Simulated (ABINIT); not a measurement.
# CaS (Oldhamite): Bethe-Salpeter spectra with ABINIT, part 2 of 3

Wanted: excitons and ε₂ of CaS (Oldhamite), with cost.

ABINIT 10.8.3; PBE and many-body steps on it, plane waves. Known limits of the many-body steps: not at the basis limit; bindings not settled in the k mesh.

So far. Step 5 (Excitons): The lowest state lies at 4.629 eV, 0.431 eV under the direct gap. Step 6 (Triplet (no exchange term)): The lowest triplet lies at 4.613 eV; without spin-orbit coupling triplets are dark, so no spectrum is read.

The database entry behind the starting cell differs from later determinations by our own check (0.1 to 0.3 % short, probably kX units), so it need not match the best structure at ambient conditions.

**7. Beyond Tamm-Dancoff**

Level of this step: Bethe-Salpeter equation on PBE with a scissors shift, plane waves, norm-conserving pseudopotentials (ABINIT).

Input file run.abi:

```
acell 3*1.0 Angstrom
rprim 
  -0.000000000000 2.843000000000 2.843000000000
  2.843000000000 -0.000000000000 2.843000000000
  2.843000000000 2.843000000000 -0.000000000000
ntypat 2
znucl 20 16
natom 2
typat 1 2
xred 
  0.000000000000 0.000000000000 0.000000000000
  0.500000000000 0.500000000000 0.500000000000
pp_dirpath "pseudos"
pseudos "Ca.upf, S.upf"
ecut 28
ngkpt 6 6 6
nshiftk 1
shiftk 0 0 0
kptopt 1
chksymbreak 0
istwfk *1
occopt 1
irdwfk 1
optdriver 99
bs_calctype 1
mbpt_sciss 1.898 eV
bs_loband 7
nband 10
bs_exchange_term 1
bs_coulomb_term 11
bs_coupling 1
bs_algorithm 1
bs_freq_mesh 0 9 0.05 eV
zcut 0.15 eV
ecuteps 4
ecutwfn 14
inclvkb 2
irdscr 1
indata_prefix "in"
outdata_prefix "out"
tmpdata_prefix "tmp"
```

Run with:

```sh
> OMP_NUM_THREADS=1 mpirun -n 4 abinit run.abi > log
```

Numbers of over 12 decimals in the logs are rounded to 6 here.

Output:

```text
.Version 10.8.3 of ABINIT. v10.8.2 released Aug 2026.

 Symmetries : space group Fm -3 m (#225); Bravais cF (face-center cubic)
[... echo of the input left out ...]
== DATASET  1 ==================================================================
-   mpi_nproc: 4, omp_nthreads: 1 (-1 if OMP is not activated)

--- !DatasetInfo
iteration_state: {dtset: 1, }
dimensions: {natom: 2, nkpt: 16, mband: 10, nsppol: 1, nspinor: 1, nspden: 1, mpw: 786, }
cutoff_energies: {ecut:  14.0, pawecutdg:  -1.0, }
electrons: {nelect:   1.60000000E+01, charge:   0.00000000E+00, occopt:   1.00000000E+00, tsmear:   1.00000000E-02, }

 Exciton: Calculation of dielectric properties by solving the Bethe-Salpeter equation
 in frequency domain and reciprocal space on a transitions basis set.
 Based on a program developed by L. Reining, V. Olevano, F. Sottile,
 S. Albrecht, and G. Onida. Incorporated in ABINIT by M. Giantomassi.

.Using double precision arithmetic ; gwpc =  8

[... cell and pseudopotentials left out ...]
--------------------------------------------------------------------------------

 ==== K-mesh for the wavefunctions ====
 Number of points in the irreducible wedge :    16
[... list of points left out ...]
 Together with 48 symmetry operations and time-reversal symmetry
 yields   216 points in the full Brillouin Zone.

 ==== Q-mesh for the screening function ====
 Number of points in the irreducible wedge :    16
[... list of points left out ...]
 Together with 48 symmetry operations and time-reversal symmetry
 yields   216 points in the full Brillouin Zone.

 vcoul_init : cutoff-mode = AUXILIARY_FUNCTION
 q-points for optical limit:   1
     1)      0.000010    0.000020    0.000030
 setmesh: FFT mesh size selected  =    20x   20x   20
[...]
q = (  0.000000  0.000000  0.987337) [r.l.u.]
 q = (  0.000000  0.855059  0.855059) [r.l.u.]
 q = (  0.855059  0.000000  0.855059) [r.l.u.]
 q = (  0.855059  0.855059  0.000000) [r.l.u.]
 Number of electrons calculated from density =   15.9948; Expected =   16.0000
 average of density, n =  0.051573
 r_s =    1.6666
 omega_plasma =   21.9062 [eV]

. Writing resonant excitonic Hamiltonian on file out_BSR; file size=   0.01 [Gb].
. Writing coupling excitonic Hamiltonian on file out_BSC; file size=   0.01 [Gb].
. Direct diagonalization of the full excitonic Hamiltonian, Matrix size= 1728
. Using LAPACK sequential version to solve FHv = ev with H positive definite.
 First excitonic eigenvalue:    4.63 [eV].
 Last  excitonic eigenvalue:    9.36 [eV].

 GW  direct gap       5.06  0.00 [eV]
 EXC direct gap       4.63  0.00 [eV]
 EXC binding energy   0.43  0.00 [eV]

 Excitonic eigenvalues up to the GW energy gap [eV]
865 (  4.63  0.00)
866 (  4.63  0.00)
867 (  4.63  0.00)
[...]
881 (  4.89  0.00)
882 (  4.89  0.00)

 Macroscopic dielectric function:
 omega [eV] <KS_RPA_nlf>  <GW_RPA_nlf>  <BSE>
   0.0000   3.2893   0.0000   2.6485   0.0000   2.7649  -0.0000
   0.0500   3.2896   0.0016   2.6486   0.0005   2.7650   0.0007
   0.1000   3.2904   0.0032   2.6489   0.0011   2.7653   0.0014
[...]
0.4000   3.3062   0.0129   2.6543   0.0044   2.7726   0.0058
   0.4500   3.3108   0.0146   2.6559   0.0049   2.7747   0.0066

 Writing KS-RPA macroscopic dielectric function without local fields to file: out_RPA_NLF_MDF
 Writing GW-RPA macroscopic dielectric function without local fields to file: out_GW_NLF_MDF
 Writing EXC Macroscopic dielectric function to file: out_EXC_MDF

== END DATASET(S) ==============================================================
================================================================================

 -outvars: echo values of variables after computation  --------
           etotal      0.0000000000E+00
            nband          10
             nkpt          16
          spgroup         225
 [... the other variables as echoed above ...]

 Calculation completed.
```

The job ended after 43 s (4 MPI ranks of Arm Neoverse V1, shared host; peak memory 0.41 GiB).

This step gave:

```
direct gap of the transition levels              : 5.060 eV
transitions in the window                        : 864
lowest state                                     : 4.63 eV
binding of the lowest state below the direct gap : 0.4300 eV
Coulomb term of one mesh cell                    : 0.4044 eV
```

The binding is 1.1 times the screened Coulomb term of one mesh cell (0.40 eV), so it is not shown settled.

The lowest state lies at 4.630 eV, 0.430 eV under the direct gap.

The ε₂ has structure finer than the step of the table below, so its rows give means over 0.2 eV, whole bins alone (the curve runs from 0 to 9 eV). Peaks (eV: height): BSE 4.85: 4.05, 5.45: 5.96, 5.85: 5.18, 6.55: 4.64, 7.00: 4.08, 7.75: 5.38, 8.40: 3.78; no electron-hole interaction 5.30: 2.84, 5.90: 5.39, 6.30: 5.74, 7.00: 5.37, 7.45: 5.15, 8.15: 6.21, 8.80: 4.54; Kohn-Sham, no shift 3.40: 2.84, 4.00: 5.38, 4.40: 5.74, 5.10: 5.37, 5.55: 5.14, 6.25: 6.20, 6.90: 4.52.

Mean over the three Cartesian directions of q; broadening 0.15 eV; transition window only. Limits: finite bands, cutoff and mesh; exciton not shown settled in the k mesh. The ε₂ by photon energy; means over each step:

| photon energy (eV) | BSE | no electron-hole interaction | Kohn-Sham, no shift |
| --- | --- | --- | --- |
| 0.2 | 0.0029 | 0.00218 | 0.00637 |
| 0.4 | 0.00585 | 0.00437 | 0.0129 |
| 0.6 | 0.00888 | 0.00663 | 0.0198 |
| 0.8 | 0.0121 | 0.00897 | 0.0273 |
| 1.0 | 0.0154 | 0.0114 | 0.0356 |
| 1.2 | 0.0191 | 0.0140 | 0.0452 |
| 1.4 | 0.0230 | 0.0168 | 0.0566 |
| 1.6 | 0.0274 | 0.0198 | 0.0705 |
| 1.8 | 0.0324 | 0.0231 | 0.0881 |
| 2.0 | 0.0381 | 0.0268 | 0.112 |
| 2.2 | 0.0447 | 0.0309 | 0.145 |
| 2.4 | 0.0525 | 0.0356 | 0.196 |
| 2.6 | 0.0620 | 0.0411 | 0.284 |
| 2.8 | 0.0736 | 0.0474 | 0.479 |
| 3.0 | 0.0884 | 0.0550 | 1.08 |
| 3.2 | 0.108 | 0.0643 | 2.13 |
| 3.4 | 0.134 | 0.0757 | 2.63 |
| 3.6 | 0.173 | 0.0904 | 1.91 |
| 3.8 | 0.232 | 0.110 | 2.98 |
| 4.0 | 0.336 | 0.137 | 5.01 |
| 4.2 | 0.555 | 0.177 | 4.27 |
| 4.4 | 1.20 | 0.242 | 5.42 |
| 4.6 | 2.97 | 0.370 | 3.99 |
| 4.8 | 3.81 | 0.704 | 2.94 |
| 5.0 | 2.99 | 1.68 | 4.59 |
| 5.2 | 3.09 | 2.50 | 4.44 |
| 5.4 | 5.52 | 2.27 | 4.02 |
| 5.6 | 4.81 | 2.13 | 4.83 |
| 5.8 | 4.83 | 4.29 | 3.09 |
| 6.0 | 3.80 | 4.64 | 3.67 |
| 6.2 | 2.39 | 4.87 | 5.71 |
| 6.4 | 3.09 | 5.00 | 5.28 |
| 6.6 | 4.29 | 3.10 | 3.45 |
| 6.8 | 3.26 | 3.58 | 3.68 |
| 7.0 | 3.94 | 5.04 | 3.84 |
| 7.2 | 3.18 | 3.80 | 2.72 |
| 7.4 | 3.48 | 4.74 | 2.54 |
| 7.6 | 4.95 | 3.96 | 1.23 |
| 7.8 | 4.97 | 3.00 | 0.555 |
| 8.0 | 3.30 | 4.78 | 0.331 |
| 8.2 | 2.78 | 5.91 | 0.230 |
| 8.4 | 3.50 | 4.27 | 0.173 |
| 8.6 | 2.24 | 3.24 | 0.137 |
| 8.8 | 2.42 | 4.22 | 0.112 |

**8. RPA with local fields (no direct term)**

run.abi, as its differences from that of step 7:

```diff
@@ -26,9 +26,9 @@
 mbpt_sciss 1.898 eV
-bs_loband 7
-nband 10
+bs_loband 6
+nband 11
 bs_exchange_term 1
-bs_coulomb_term 11
-bs_coupling 1
-bs_algorithm 1
-bs_freq_mesh 0 9 0.05 eV
+bs_coulomb_term 0
+bs_coupling 0
+bs_algorithm 2
+bs_freq_mesh 0 11 0.1 eV
 zcut 0.15 eV
@@ -38,2 +38,4 @@
 irdscr 1
+bs_haydock_niter 300
+bs_haydock_tol -0.02 0
 indata_prefix "in"
```

Output:

```text
.Version 10.8.3 of ABINIT. v10.8.2 released Aug 2026.

 Symmetries : space group Fm -3 m (#225); Bravais cF (face-center cubic)
[... echo of the input left out ...]
== DATASET  1 ==================================================================
-   mpi_nproc: 4, omp_nthreads: 1 (-1 if OMP is not activated)

--- !DatasetInfo
iteration_state: {dtset: 1, }
dimensions: {natom: 2, nkpt: 16, mband: 11, nsppol: 1, nspinor: 1, nspden: 1, mpw: 786, }
cutoff_energies: {ecut:  14.0, pawecutdg:  -1.0, }
[...]
0.1000   3.9192   0.0037   3.1311   0.0013   3.0425   0.0012
   0.2000   3.9229   0.0074   3.1324   0.0026   3.0437   0.0023
[...]
0.8000   3.9985   0.0314   3.1589   0.0108   3.0672   0.0095
   0.9000   4.0209   0.0361   3.1665   0.0122   3.0739   0.0108

== END DATASET(S) ==============================================================
================================================================================

 -outvars: echo values of variables after computation  --------
           etotal      0.0000000000E+00
            nband          11
             nkpt          16
          spgroup         225
 [... the other variables as echoed above ...]

 Calculation completed.
```

It took 3.2 s on 4 MPI ranks; peak memory 0.37 GiB; 13 s of CPU time.

This step gave:

```
direct gap of the transition levels : 5.060 eV
transitions in the window           : 1944
```

**9. Dielectric constant by perturbation theory**

The response to a uniform field gives ε∞, a yardstick for the screening that GW builds on its mesh.

This step: DFT, PBE, linear response to an electric field, plane waves, norm-conserving pseudopotentials.

Input file run.abi:

```
acell 3*1.0 Angstrom
rprim 
  -0.000000000000 2.843000000000 2.843000000000
  2.843000000000 -0.000000000000 2.843000000000
  2.843000000000 2.843000000000 -0.000000000000
ntypat 2
znucl 20 16
natom 2
typat 1 2
xred 
  0.000000000000 0.000000000000 0.000000000000
  0.500000000000 0.500000000000 0.500000000000
pp_dirpath "pseudos"
pseudos "Ca.upf, S.upf"
ecut 28
ngkpt 8 8 8
nshiftk 1
shiftk 0.5 0.5 0.5
chksymbreak 0
ndtset 3
nband 8
occopt 1
istwfk *1
nstep 60
tolwfr1 1e-18
iscf2 -3
rfelfd2 2
kptopt2 2
getwfk2 1
tolwfr2 1e-18
rfelfd3 3
kptopt3 2
getwfk3 1
getddk3 2
tolvrs3 1e-08
rfdir 1 1 1
nqpt2 1
nqpt3 1
qpt 0 0 0
prtwf3 0
prtden 0
optforces1 0
optstress1 0
kptopt1 1
indata_prefix "in"
outdata_prefix "out"
tmpdata_prefix "tmp"
```

Output:

```text
.Version 10.8.3 of ABINIT. v10.8.2 released Aug 2026.

 DATASET    1 : space group Fm -3 m (#225); Bravais cF (face-center cubic)
[... echo of the input left out ...]
== DATASET  1 ==================================================================
-   mpi_nproc: 4, omp_nthreads: 1 (-1 if OMP is not activated)

--- !DatasetInfo
iteration_state: {dtset: 1, }
dimensions: {natom: 2, nkpt: 60, mband: 8, nsppol: 1, nspinor: 1, nspden: 1, mpw: 2210, }
cutoff_energies: {ecut:  28.0, pawecutdg:  -1.0, }
[...]
(from electric field response)
   if specified in the inputs, charge neutrality has been imposed
     j1       j2             matrix element
  dir pert dir pert     real part    imaginary part

[...]
2    2   3    4        -0.0000000000         0.0000000000
   3    2   3    4        -2.3636104728         0.0000000000

== END DATASET(S) ==============================================================
================================================================================

 -outvars: echo values of variables after computation  --------
          spgroup         225
 [... the other variables as echoed above ...]

 Calculation completed.
```

It took 4.6 min on 4 MPI ranks; peak memory 0.55 GiB.

The field response gives a mean ε∞ of 5.02, which the model screening below takes as its input.

**10. Model screening**

This step: Bethe-Salpeter equation on PBE with a scissors shift, plane waves, norm-conserving pseudopotentials.

Input file run.abi:

```
acell 3*1.0 Angstrom
rprim 
  -0.000000000000 2.843000000000 2.843000000000
  2.843000000000 -0.000000000000 2.843000000000
  2.843000000000 2.843000000000 -0.000000000000
ntypat 2
znucl 20 16
natom 2
typat 1 2
xred 
  0.000000000000 0.000000000000 0.000000000000
  0.500000000000 0.500000000000 0.500000000000
pp_dirpath "pseudos"
pseudos "Ca.upf, S.upf"
ecut 28
ngkpt 6 6 6
nshiftk 1
shiftk 0 0 0
kptopt 1
chksymbreak 0
istwfk *1
occopt 1
irdwfk 1
optdriver 99
bs_calctype 1
mbpt_sciss 1.898 eV
bs_loband 6
nband 11
bs_exchange_term 1
bs_coulomb_term 21
bs_coupling 0
bs_algorithm 2
bs_freq_mesh 0 11 0.1 eV
zcut 0.15 eV
ecuteps 4
ecutwfn 14
inclvkb 2
mdf_epsinf 5.02
irdden 1
bs_haydock_niter 300
bs_haydock_tol -0.02 0
indata_prefix "in"
outdata_prefix "out"
tmpdata_prefix "tmp"
```

Output:

```text
.Version 10.8.3 of ABINIT. v10.8.2 released Aug 2026.

 Symmetries : space group Fm -3 m (#225); Bravais cF (face-center cubic)
[... echo of the input left out ...]
== DATASET  1 ==================================================================
-   mpi_nproc: 4, omp_nthreads: 1 (-1 if OMP is not activated)

--- !DatasetInfo
iteration_state: {dtset: 1, }
dimensions: {natom: 2, nkpt: 16, mband: 11, nsppol: 1, nspinor: 1, nspden: 1, mpw: 786, }
cutoff_energies: {ecut:  14.0, pawecutdg:  -1.0, }
[...]
0.1000   3.9192   0.0037   3.1311   0.0013   3.3185   0.0017
   0.2000   3.9229   0.0074   3.1324   0.0026   3.3202   0.0034
[...]
0.8000   3.9985   0.0314   3.1589   0.0108   3.3552   0.0143
   0.9000   4.0209   0.0361   3.1665   0.0122   3.3653   0.0162

== END DATASET(S) ==============================================================
================================================================================

 -outvars: echo values of variables after computation  --------
           etotal      0.0000000000E+00
            nband          11
             nkpt          16
          spgroup         225
 [... the other variables as echoed above ...]

 Calculation completed.
```

It took 40 s on 4 MPI ranks; peak memory 0.36 GiB.

This step gave:

```yaml
direct_gap_of_the_transition_levels: 5.060 eV
transitions_in_the_window: 1944
coulomb_term_of_one_mesh_cell: 0.3790 eV
```

The ε₂ has structure finer than the step of the table below, so its rows give means over 0.25 eV, whole bins alone (the curve runs from 0 to 10.9 eV). Peaks (eV: height): BSE 4.900: 3.98, 5.500: 6.60, 5.900: 6.01, 6.600: 6.67, 7.800: 7.19, 8.400: 4.43; no electron-hole interaction 5.900: 5.61, 6.300: 5.98, 7.000: 6.44, 8.200: 9.31, 8.800: 5.73; Kohn-Sham, no shift 4.000: 5.59, 4.400: 5.97, 5.100: 6.43, 6.300: 9.30, 6.900: 5.72.

Mean over the three Cartesian directions of q; broadening 0.15 eV; transition window only. Limits: finite bands, cutoff and mesh; exciton not shown settled in the k mesh. The ε₂ by photon energy; means over each step:

| photon energy (eV) | BSE | no electron-hole interaction | Kohn-Sham, no shift |
| --- | --- | --- | --- |
| 0.25 | 0.00432 | 0.00326 | 0.00927 |
| 0.50 | 0.00874 | 0.00663 | 0.0189 |
| 0.75 | 0.0133 | 0.0101 | 0.0293 |
| 1.00 | 0.0183 | 0.0137 | 0.0411 |
| 1.25 | 0.0236 | 0.0176 | 0.0550 |
| 1.50 | 0.0296 | 0.0218 | 0.0722 |
| 1.75 | 0.0364 | 0.0265 | 0.0944 |
| 2.00 | 0.0443 | 0.0318 | 0.125 |
| 2.25 | 0.0536 | 0.0379 | 0.173 |
| 2.50 | 0.0652 | 0.0451 | 0.256 |
| 2.75 | 0.0796 | 0.0537 | 0.451 |
| 3.00 | 0.0986 | 0.0643 | 1.16 |
| 3.25 | 0.124 | 0.0776 | 2.34 |
| 3.50 | 0.162 | 0.0951 | 2.33 |
| 3.75 | 0.222 | 0.119 | 2.71 |
| 4.00 | 0.334 | 0.154 | 4.96 |
| 4.25 | 0.606 | 0.211 | 4.96 |
| 4.50 | 1.65 | 0.324 | 5.11 |
| 4.75 | 3.36 | 0.640 | 3.68 |
| 5.00 | 3.24 | 1.69 | 5.46 |
| 5.25 | 3.67 | 2.57 | 5.58 |
| 5.50 | 6.01 | 2.13 | 5.62 |
| 5.75 | 5.48 | 3.78 | 5.41 |
| 6.00 | 4.90 | 4.95 | 5.74 |
| 6.25 | 3.41 | 5.34 | 8.39 |
| 6.50 | 5.35 | 4.34 | 7.17 |
| 6.75 | 5.91 | 4.13 | 4.90 |
| 7.00 | 5.81 | 5.95 | 4.88 |
| 7.25 | 5.74 | 5.31 | 4.19 |
| 7.50 | 5.87 | 5.75 | 2.97 |
| 7.75 | 6.81 | 5.29 | 1.75 |
| 8.00 | 4.81 | 6.69 | 1.62 |
| 8.25 | 3.65 | 8.71 | 1.35 |
| 8.50 | 3.87 | 5.70 | 0.652 |
| 8.75 | 3.59 | 5.13 | 0.564 |
| 9.00 | 3.08 | 4.37 | 0.362 |
| 9.25 | 1.90 | 4.00 | 0.189 |
| 9.50 | 1.79 | 2.28 | 0.131 |
| 9.75 | 1.74 | 1.62 | 0.102 |
| 10.00 | 0.848 | 1.64 | 0.0837 |
| 10.25 | 0.627 | 1.00 | 0.0704 |
| 10.50 | 0.444 | 0.571 | 0.0604 |
| 10.75 | 0.213 | 0.523 | 0.0525 |

**11. Empty states on the mesh, 6×6×6 mesh, 22 bands**

This step: DFT, PBE, plane waves, norm-conserving pseudopotentials.

Input file run.abi:

```
acell 3*1.0 Angstrom
rprim 
  -0.000000000000 2.843000000000 2.843000000000
  2.843000000000 -0.000000000000 2.843000000000
  2.843000000000 2.843000000000 -0.000000000000
ntypat 2
znucl 20 16
natom 2
typat 1 2
xred 
  0.000000000000 0.000000000000 0.000000000000
  0.500000000000 0.500000000000 0.500000000000
pp_dirpath "pseudos"
pseudos "Ca.upf, S.upf"
ecut 28
ngkpt 6 6 6
nshiftk 1
shiftk 0.11 0.21 0.31
kptopt 3
chksymbreak 0
iscf -2
irdden 1
istwfk *1
nband 22
nbdbuf 4
tolwfr 1e-09
nstep 60
prtvol 0
indata_prefix "in"
outdata_prefix "out"
tmpdata_prefix "tmp"
```

Output:

```text
.Version 10.8.3 of ABINIT. v10.8.2 released Aug 2026.

 Symmetries : space group Fm -3 m (#225); Bravais cF (face-center cubic)
[... echo of the input left out ...]
== DATASET  1 ==================================================================
-   mpi_nproc: 4, omp_nthreads: 1 (-1 if OMP is not activated)

--- !DatasetInfo
iteration_state: {dtset: 1, }
dimensions: {natom: 2, nkpt: 216, mband: 22, nsppol: 1, nspinor: 1, nspden: 1, mpw: 2213, }
cutoff_energies: {ecut:  28.0, pawecutdg:  -1.0, }
[...]
-1.28618   -0.58708   -0.58700   -0.58698   -0.26111    0.15097    0.15379    0.15410
   0.30721    0.30933    0.30958    0.31240    0.33053    0.33283    0.55581    0.63086
   0.63205    0.63520    0.72062    0.73678    0.77436    0.77672
 prteigrs : prtvol=0 or 1, do not print more k-points.

== END DATASET(S) ==============================================================
================================================================================

 -outvars: echo values of variables after computation  --------
            nband          22
             nkpt         216
          spgroup         225
 [... the other variables as echoed above ...]

 Calculation completed.
```

Elapsed: 52 s, on 4 MPI ranks; peak memory 0.4 GiB.

Numbers from this step:

| Property | Result |
| --- | --- |
| gap | 2.409 eV |
| k of the valence top | 0.0183, 0.035, 0.0517 |
| k of the conduction bottom | 0.0183, -0.465, -0.4483 |
| least direct gap | 3.201 eV |
| k points computed | 216 |
| lowest point of the top converged band, above the valence top | 11.77 eV |

On this mesh the gap is 2.409 eV.

**12. Shifted k mesh (6×6×6)**

This step: Bethe-Salpeter equation on PBE with a scissors shift, plane waves, norm-conserving pseudopotentials.

run.abi, as its differences from that of step 11:

```diff
@@ -20,10 +20,23 @@
 chksymbreak 0
-iscf -2
+istwfk *1
+occopt 1
+irdwfk 1
+optdriver 99
+bs_calctype 1
+mbpt_sciss 1.898 eV
+bs_loband 6
+nband 14
+bs_exchange_term 1
+bs_coulomb_term 21
+bs_coupling 0
+bs_algorithm 2
+bs_freq_mesh 0 11 0.1 eV
+zcut 0.15 eV
+ecuteps 3
+ecutwfn 14
+inclvkb 2
+mdf_epsinf 5.02
 irdden 1
-istwfk *1
-nband 22
-nbdbuf 4
-tolwfr 1e-09
-nstep 60
-prtvol 0
+bs_haydock_niter 300
+bs_haydock_tol -0.02 0
 indata_prefix "in"
```

Output:

```text
.Version 10.8.3 of ABINIT. v10.8.2 released Aug 2026.

 Symmetries : space group Fm -3 m (#225); Bravais cF (face-center cubic)
[... echo of the input left out ...]
== DATASET  1 ==================================================================
-   mpi_nproc: 4, omp_nthreads: 1 (-1 if OMP is not activated)

--- !DatasetInfo
iteration_state: {dtset: 1, }
dimensions: {natom: 2, nkpt: 216, mband: 14, nsppol: 1, nspinor: 1, nspden: 1, mpw: 789, }
cutoff_energies: {ecut:  14.0, pawecutdg:  -1.0, }
[...]
0.1000   4.8552   0.0041   3.8822   0.0016   4.2575   0.0023
   0.2000   4.8593   0.0083   3.8837   0.0031   4.2598   0.0046
[...]
0.8000   4.9441   0.0351   3.9151   0.0127   4.3061   0.0189
   0.9000   4.9690   0.0402   3.9241   0.0144   4.3196   0.0215

== END DATASET(S) ==============================================================
================================================================================

 -outvars: echo values of variables after computation  --------
           etotal      0.0000000000E+00
            nband          14
             nkpt         216
          spgroup         225
 [... the other variables as echoed above ...]

 Calculation completed.
```

Elapsed: 2.5 min, on 4 MPI ranks; peak memory 1.4 GiB.

This step gave:

* direct gap of the transition levels: 5.098 eV
* transitions in the window: 3888
* Coulomb term of one mesh cell: 0.3790 eV

[end of part 2 of 3]

[Paths, hosts, dates, memory and timing lines, banners, echoed tables and standing remarks are left out of the program output.]

[Logs are printed without paths, hosts, clocks, repeated set-up lines and the standing remarks that a program may print on its own settings, such as how far it seeks lower states.]

[Runs of the session that timed out or met a known fault of the program may be left out.]

[Hosts, paths, dates, database ids (printed as entryN), source tags and the programs' standing remarks are cut or masked in the printed files.]

[G0W0 gaps are taken among the corrected bands and points alone; a level outside them can change the order at an edge.]

[Where the unnamed code stands beside ABINIT at settings called matched, ABINIT's density can come from a denser mesh and the files from another edition; pairs whose starting gaps differed by over 0.03 eV were left out, so agreement reads better than it is.]
